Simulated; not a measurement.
In doubt: masses and optical values from hybrid runs of this build are listed as unsure (in some of the runs), which bears on the screening that GW takes from such a start.

SrHfO3 (P4mm), computed twice by G0W0.

```xyz
5
Lattice="4.1381 0.0000 0.0000 0.0000 4.1381 0.0000 0.0000 0.0000 4.1467" Properties=species:S:1:pos:R:3 pbc="T T T"
Sr    2.0691    2.0691    2.1348
Hf    0.0000    0.0000    4.1170
O     2.0691    0.0000    4.0440
O     0.0000    2.0691    4.0440
O     0.0000    0.0000    2.0150
```

The cell and positions are those that the Materials Project relaxed with its own functionals (PBE, PBE+U or r2SCAN), kept fixed. Spin-orbit coupling is left out unless a run names it.

The first (start HSE06, 4×4×4 mesh, 261 empty bands, screening to 138 eV, PAW set soft_1 files; 1 × NVIDIA H100 80GB HBM3 (shared by 6 runs) with 3 threads of AMD EPYC 7R13 (Zen 3), shared host) gave, on its mesh: starting gap 5.33 eV, G0W0 gap 5.99 eV, RPA ε∞ (mean) 3.43, 47 s.

The second gave: starting gap 3.61 eV, G0W0 gap 5.36 eV, RPA ε∞ (mean) 4.41, 24 s.

**Question.** What was changed in the input? Choose among start, files, mesh, bands and cutoff, frequency model or another key.

Changed: start from HSE06 to LDA and frequency model from contour deformation to plasmon pole. A jump of this size in the start, with ε∞ moving the other way, marks another functional. Other changes could give like numbers; this is the one that was made.

Limits: not at the basis limit; no spin-orbit coupling; coarse k mesh.

[Paths, hosts, dates, memory and timing lines, banners, echoed tables and standing remarks are left out of the program output.]

[Logs are printed without paths, hosts, clocks, repeated set-up lines and the standing remarks that a program may print on its own settings, such as how far it seeks lower states.]

[Runs of the session that timed out or met a known fault of the program may be left out.]

[Cells called generated may have been cut or substituted from an entry of the Crystallography Open Database or the Materials Project.]

[Hosts, paths, dates, database ids (printed as entryN), source tags and the programs' standing remarks are cut or masked in the printed files.]
